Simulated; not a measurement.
# ZnHOF (Pnma): band gap by G0W0 on PBE, part 2 of 3

How far does one-shot GW move the PBE gap of ZnHOF (Pnma)?

PBE, then G0W0 on it, plane waves, PAW. Known limits of the many-body steps: finite bands, screening cutoff and k mesh; no spin-orbit coupling in G0W0; d shells not analysed.

So far: Starting point; Relaxing the structure.

### 3. The PBE band structure

Level of this step: DFT, PBE, plane waves, PAW; PAW set soft_1.

Levels along a band path and on the mesh show where this functional puts the band edges.

input.yaml

```yaml
crystal:
  lattice:
    - [10.228, 0.0, 0.0]
    - [0.0, 3.1125, 0.0]
    - [0.0, 0.0, 4.7165]
  atoms:
    - { symbol: Zn, position: [0.1282184739, 0.75, 0.524912331] }
    - { symbol: Zn, position: [0.3717815261, 0.25, 0.024912331] }
    - { symbol: Zn, position: [0.6282184739, 0.75, 0.975087669] }
    - { symbol: Zn, position: [0.8717815261, 0.25, 0.475087669] }
    - { symbol: H, position: [0.9141167078, 0.75, 0.9037693427] }
    - { symbol: H, position: [0.5858832922, 0.25, 0.4037693427] }
    - { symbol: H, position: [0.4141167078, 0.75, 0.5962306573] }
    - { symbol: H, position: [0.0858832922, 0.25, 0.0962306573] }
    - { symbol: O, position: [0.4418459365, 0.75, 0.795157278] }
    - { symbol: O, position: [0.0581540635, 0.25, 0.295157278] }
    - { symbol: O, position: [0.9418459365, 0.75, 0.704842722] }
    - { symbol: O, position: [0.5581540635, 0.25, 0.204842722] }
    - { symbol: F, position: [0.1935687898, 0.25, 0.8019459431] }
    - { symbol: F, position: [0.3064312102, 0.75, 0.3019459431] }
    - { symbol: F, position: [0.6935687898, 0.25, 0.6980540569] }
    - { symbol: F, position: [0.8064312102, 0.75, 0.1980540569] }
kpoints:
  mp_grid: { grid: [2, 8, 6] }
  band_path:
    path:
      - [[0.0, 0.0, 0.0], [0.5, 0.0, 0.0], [0.5, 0.5, 0.0], [0.0, 0.5, 0.0], [0.0, 0.0, 0.0], [0.0, 0.0, 0.5], [0.5, 0.0, 0.5], [0.5, 0.5, 0.5], [0.0, 0.5, 0.5], [0.0, 0.0, 0.5]]
      - [[0.5, 0.0, 0.0], [0.5, 0.0, 0.5]]
      - [[0.0, 0.5, 0.0], [0.0, 0.5, 0.5]]
      - [[0.5, 0.5, 0.0], [0.5, 0.5, 0.5]]
    npoints: 10
hamiltonian:
  xc: pbe
  pseudopotentials: { kind: paw, paw: { folder: soft_1 } }
scf:
  occupations: { method: fermi_dirac, width: 0.02 }
  n_extra_bands: 9
output:
  eigenvalues: true
  forces: true
  stress: true
  write_density: true
  write_potential: true
  elf: true
  volumetric_format: npy
```

Command:

```sh
$ dft run input.yaml --threads 2 --pin off --max-ram 92160MiB --backend cuda --events-out ev --progress --plain --runs-dir out --devices 1 --max-vram 13GiB
```

Numbers of over 12 decimals in the logs are rounded to 6 here.

The program printed:

```text
[...]
GPUs: using 1 of 1 available (devices: 1).
[...]
GPU FFT provider: cuFFT
GPU libraries: cuBLAS 13.8.2, cuFFT 12.4.0, cuSOLVER 12.3.4
Crystal: 16 atoms, lattice volume = 150.148 Å³
Basis set: ecut = 420 eV, 2935 PW (Γ), exchange–correlation on 144×48×64 points (8 copies of the dense FFT grid, shifted against one another)
Bands: 61, of which v1, the nominal top of the filled ones, is band 52 counted from 1 (51 counted from 0)
Symmetry: 8 space group operations
[...]
k-points: 40 of 96
[...]
GPU buffer pool allocated for 55296 grid points (all kernels)
[...]
SCF iter   1: F=—  HF=-18867.556092 eV  |F-HF|=—  |Δ(HF+E_count)|=         —  Δρ=2.35e-1  dr2=6.97e1  ethr=3.10e-3  ⟨swp⟩=7.5  Hψ=11022  notcnv=0
[...]
SCF iter  11: F=-18847.370864 eV  HF=-18847.370864 eV  |F-HF|=3.13e-8  |Δ(HF+E_count)|=   7.58e-7  Δρ=4.29e-6  dr2=2.61e-8  ethr=9.62e-11  ⟨swp⟩=19.4  Hψ=23393  notcnv=0
SCF 1 converged in 11 iterations: F = -18847.370864 eV  dr2 = 2.61e-8
  Residual-converged pass: ⟨swp⟩=1.1  Hψ=2602  notcnv=0  max |occ|·‖R‖ = 7.0e-9 eV (tolerance 1.0e-8 eV)  dr2=2.61e-8  dr2_onsite=1.61e-9  max |Δocc| = 0.0e0
[...]
NSCF: frozen V_eff on 124 k-points
SCF converged after 11 iterations
Free energy (F): -18847.370864 eV
[...]
Internal energy: -18847.370864 eV  (E = F + TS)
E sigma→0 (E₀):  -18847.370864 eV
Fermi energy:    6.050516 eV
[...]
--- Forces (eV/Å), atoms counted from 1 ---
  atom   1  Zn     0.00541216     0.00000000     0.00045034
  atom   2  Zn    -0.00541216     0.00000000     0.00045034
  atom   3  Zn     0.00541216     0.00000000    -0.00045034
  atom   4  Zn    -0.00541216     0.00000000    -0.00045034
  atom   5  H     -0.00888948     0.00000000    -0.01242190
  atom   6  H      0.00888948     0.00000000    -0.01242190
  atom   7  H     -0.00888948     0.00000000     0.01242190
  atom   8  H      0.00888948     0.00000000     0.01242190
  atom   9  O      0.01938102     0.00000000    -0.00762116
  atom  10  O     -0.01938102     0.00000000    -0.00762116
  atom  11  O      0.01938102     0.00000000     0.00762116
  atom  12  O     -0.01938102     0.00000000     0.00762116
  atom  13  F      0.00030373     0.00000000    -0.00850902
  atom  14  F     -0.00030373     0.00000000    -0.00850902
  atom  15  F      0.00030373     0.00000000     0.00850902
  atom  16  F     -0.00030373     0.00000000     0.00850902
  max |Σ_I F_I| component: 3.31e-18 eV/Å
--- Stress (GPa, compression-positive) ---
        5.429019       0.000000       0.000000
        0.000000       5.727439       0.000000
        0.000000       0.000000       3.041222
  P = ⅓ Tr σ = 4.7326 GPa (47.326 kbar)
--- Band table (eV; the first three rows and the last of 40) ---
  k-point 0: bands = [... 48 lower, 4.1814, 4.3475, 4.6093, 4.6797, 7.4074, 9.7255, 10.1329, 12.1423, ... 5 higher]
  k-point 1: bands = [... 48 lower, 4.1722, 4.3311, 4.5750, 4.6412, 7.8076, 9.8681, 10.3010, 11.8933, ... 5 higher]
  k-point 2: bands = [... 48 lower, 4.1852, 4.2903, 4.5084, 4.5528, 8.7524, 10.2967, 10.5947, 11.3666, ... 5 higher]
  k-point 39: bands = [... 48 lower, 3.9707, 3.9707, 3.9707, 3.9707, 11.9609, 11.9609, 11.9609, 11.9609, ... 5 higher]
```

The job ended after 20 s (1 × NVIDIA H100 80GB HBM3 (shared by 6 runs) with 2 threads of AMD EPYC 7R13 (Zen 3), shared host; peak memory 1.1 GiB; 12 s of CPU time).

Numbers from this step:

```
pressure             : 4.733 GPa
filled bands         : 52
gap                  : 2.728 eV
valence top at       : Γ
conduction bottom at : Γ
least direct gap     : 2.728 eV
```

Over mesh and path the gap is 2.728 eV, direct, at k = Γ. The pressure in this cell is 5 GPa; the cell is kept.

Electronic bands along the path, in eV, zero at the top of the highest nominally filled band:

| point | band 49 | band 50 | band 51 | band 52 | band 53 | band 54 | band 55 | band 56 |
| --- | --- | --- | --- | --- | --- | --- | --- | --- |
| Γ | -0.50 | -0.33 | -0.07 | 0.00 | 2.73 | 5.05 | 5.45 | 7.46 |
| halfway | -0.50 | -0.37 | -0.05 | -0.01 | 2.96 | 4.35 | 6.12 | 7.32 |
| X | -0.44 | -0.44 | -0.03 | -0.03 | 3.56 | 3.56 | 6.83 | 6.83 |
| halfway | -0.98 | -0.98 | -0.47 | -0.47 | 4.99 | 4.99 | 7.56 | 7.56 |
| S | -0.77 | -0.77 | -0.77 | -0.77 | 7.32 | 7.32 | 7.32 | 7.32 |
| halfway | -1.02 | -1.02 | -0.57 | -0.57 | 7.26 | 7.26 | 7.40 | 7.40 |
| Y | -1.17 | -1.17 | -0.49 | -0.49 | 7.24 | 7.24 | 7.45 | 7.45 |
| halfway | -0.86 | -0.78 | -0.78 | -0.69 | 4.53 | 5.93 | 6.57 | 7.92 |
| Γ | -0.50 | -0.33 | -0.07 | 0.00 | 2.73 | 5.05 | 5.45 | 7.46 |
| halfway | -0.51 | -0.37 | -0.14 | -0.08 | 3.56 | 5.37 | 5.80 | 6.93 |
| Z | -0.44 | -0.44 | -0.19 | -0.19 | 5.17 | 5.17 | 6.29 | 6.29 |
| halfway | -0.44 | -0.44 | -0.19 | -0.19 | 5.28 | 5.28 | 6.10 | 6.10 |
| U | -0.44 | -0.44 | -0.19 | -0.19 | 5.47 | 5.47 | 5.85 | 5.85 |
| halfway | -0.80 | -0.80 | -0.61 | -0.61 | 6.30 | 6.30 | 6.71 | 6.71 |
| R | -0.71 | -0.71 | -0.71 | -0.71 | 7.28 | 7.28 | 7.28 | 7.28 |
| halfway | -0.83 | -0.83 | -0.63 | -0.63 | 7.16 | 7.16 | 7.40 | 7.40 |
| T | -0.90 | -0.90 | -0.60 | -0.60 | 7.11 | 7.11 | 7.45 | 7.45 |
| halfway | -0.86 | -0.86 | -0.55 | -0.55 | 6.19 | 6.19 | 6.93 | 6.93 |
| Z | -0.44 | -0.44 | -0.19 | -0.19 | 5.17 | 5.17 | 6.29 | 6.29 |
| jump to X | -0.44 | -0.44 | -0.03 | -0.03 | 3.56 | 3.56 | 6.83 | 6.83 |
| halfway | -0.44 | -0.44 | -0.10 | -0.10 | 4.22 | 4.22 | 6.74 | 6.74 |
| U | -0.44 | -0.44 | -0.19 | -0.19 | 5.47 | 5.47 | 5.85 | 5.85 |
| jump to Y | -1.17 | -1.17 | -0.49 | -0.49 | 7.24 | 7.24 | 7.45 | 7.45 |
| halfway | -1.01 | -1.01 | -0.53 | -0.53 | 7.07 | 7.07 | 7.59 | 7.59 |
| T | -0.90 | -0.90 | -0.60 | -0.60 | 7.11 | 7.11 | 7.45 | 7.45 |
| jump to S | -0.77 | -0.77 | -0.77 | -0.77 | 7.32 | 7.32 | 7.32 | 7.32 |

ELF in the ac plane at fractional y = 0.250, with atoms of Zn and H and O and F within 0.2 Å of it. It is the smooth field of the valence electrons, not physical close to the nuclei.

Ten even steps from '_' (0.00) to '@' (0.95), each cell a mean:
```
____..::**%%##++..________..____..____......______________
____..++%%######--........__________::++****--..__________
____..**%%****%%==____..__________::**####%%**::__________
______==####%%##==________________==####++####::__....____
______..==****++::________________--##%%##%%++..........__
__....____......________________....==####**::..______..__
--++++==..__________________..==##**::::--::....________..
####%%%%++..______________..--##@@@@**..______..______..::
%%++++%%**::______________--**##%%@@##::______..........++
%%++++##++..__________....==%%##==**##--____________..::**
##%%@@%%==________....__..::%%##==##%%==______________..++
++%%@@%%--______..________..++####%%##--________________::
::**##==..----....________....==++++::____________________
```
Columns run along a (10.2 Å), rows up along c (4.7 Å). Atoms in or near the plane, at fractional coordinates: Zn at (0.37, 0.02), Zn at (0.87, 0.48), H at (0.59, 0.40), H at (0.09, 0.10), O at (0.06, 0.30), O at (0.56, 0.20), F at (0.19, 0.80), F at (0.69, 0.70).

Valence density in the ac plane at fractional y = 0.250, with atoms of Zn and H and O and F within 0.2 Å of it. It is the smooth field of the valence electrons, not physical close to the nuclei.

Values in e/Å³, 7 rows by 16 columns, each cell a mean:
```
 0  0  2  4  1  3  4  0  0  0  0  0  0  0  0  0
 0  0  4  8  1  0  0  0  0  0  3  6  1  0  0  0
 0  0  0  1  0  0  0  0  0  0  3  6  1  1  2  0
 1  1  0  0  0  0  0  0  0  1  0  0  0 11 17  1
 4  5  1  0  0  0  0  0  1  2  0  0  0  2  2  1
 2  3  0  0  0  1  1  1  4  5  1  0  0  0  0  0
 0  1  0  0  0 11 16  1  1  1  0  0  0  0  0  0
```
Columns run along a (10.2 Å), rows up along c (4.7 Å). Atoms in or near the plane, at fractional coordinates: Zn at (0.37, 0.02), Zn at (0.87, 0.48), H at (0.59, 0.40), H at (0.09, 0.10), O at (0.06, 0.30), O at (0.56, 0.20), F at (0.19, 0.80), F at (0.69, 0.70).

[end of part 2 of 3]

[Paths, hosts, dates, memory and timing lines, banners, echoed tables and standing remarks are left out of the program output.]

[Logs are printed without paths, hosts, clocks, repeated set-up lines and the standing remarks that a program may print on its own settings, such as how far it seeks lower states.]

[Runs of the session that timed out or met a known fault of the program may be left out.]

[Cells called generated may have been cut or substituted from an entry of the Crystallography Open Database or the Materials Project.]

[Hosts, paths, dates, database ids (printed as entryN), source tags and the programs' standing remarks are cut or masked in the printed files.]

[Where an RPA ε∞ is given, it is that of the G0W0 mesh and is not shown converged in it. Names of k-points follow the symmetry that the program found, which can be lower than the space group named. Band edges on a path are those of the sampled points; other points can move an edge, and change direct to indirect where valleys lie close.]

[Hybrid gaps are those of their k-mesh and are not shown converged in it.]
